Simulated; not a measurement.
The Im ε against photon energy computed for ZnS, space group F-43m.

Level of theory: DFT, PBE, plane-wave PAW, default files, scalar-relativistic, independent-particle optical response without local fields. Settings: response mesh 8×8×8, line width 0.15 eV, cutoff 420 eV, fixed occupations. Excitons and phonon-assisted transitions are missing, and so are local fields; PBE gaps are as a rule too small, which pulls the onset down and ε∞ up.

The database entry behind the starting cell differs from later determinations by our own check (about 0.1 % short), so it need not match the best structure at ambient conditions.

The Im ε, any direction has structure finer than the step of the table below, so its rows give means over 0.5 eV, whole bins alone (the curve runs from 0 to 15 eV). Peaks (eV: height): 5.95: 19.6, 7.40: 9.92.

Table of Im ε, any direction by photon energy; means over each step:

photon energy (eV), Im ε, any direction and a bar:
```
      1.5        0.0 
      2.0        0.1 
      2.5        0.8 ##
      3.0        1.2 ##
      3.5        1.7 ###
      4.0        3.8 #######
      4.5        6.1 ###########
      5.0        5.4 ##########
      5.5        7.2 #############
      6.0       16.3 ##############################
      6.5        9.5 #################
      7.0        6.9 #############
      7.5        9.2 #################
      8.0        7.5 ##############
      8.5        5.1 #########
      9.0        3.8 #######
      9.5        2.8 #####
     10.0        2.5 #####
     10.5        2.8 #####
     11.0        2.0 ####
     11.5        1.6 ###
     12.0        1.6 ###
     12.5        1.4 ###
     13.0        1.1 ##
     13.5        1.1 ##
     14.0        0.9 ##
     14.5        0.6 #
```

Read off the main features.

Light drives vertical transitions, so the absorption sets in only above the least direct gap, 2.11 eV, apart from the broadening. Distinct peaks of the Im ε, any direction stand at 5.95 and 7.40 eV; the one at 5.95 eV is strongest. It passes 3 % of its top at 2.3 eV.

Cost of the run (SCF and optical response, PBE, ZnS, 2 atoms, k-mesh 7×7×7, cutoff 420 eV, dense mesh 8×8×8): 3.6 s of wall time on 4 threads of Arm Neoverse V2, shared host.

[Logs are printed without paths, hosts, clocks, repeated set-up lines and the standing remarks that a program may print on its own settings, such as how far it seeks lower states.]

[Hosts, paths, dates, database ids (printed as entryN), source tags and the programs' standing remarks are cut or masked in the printed files.]
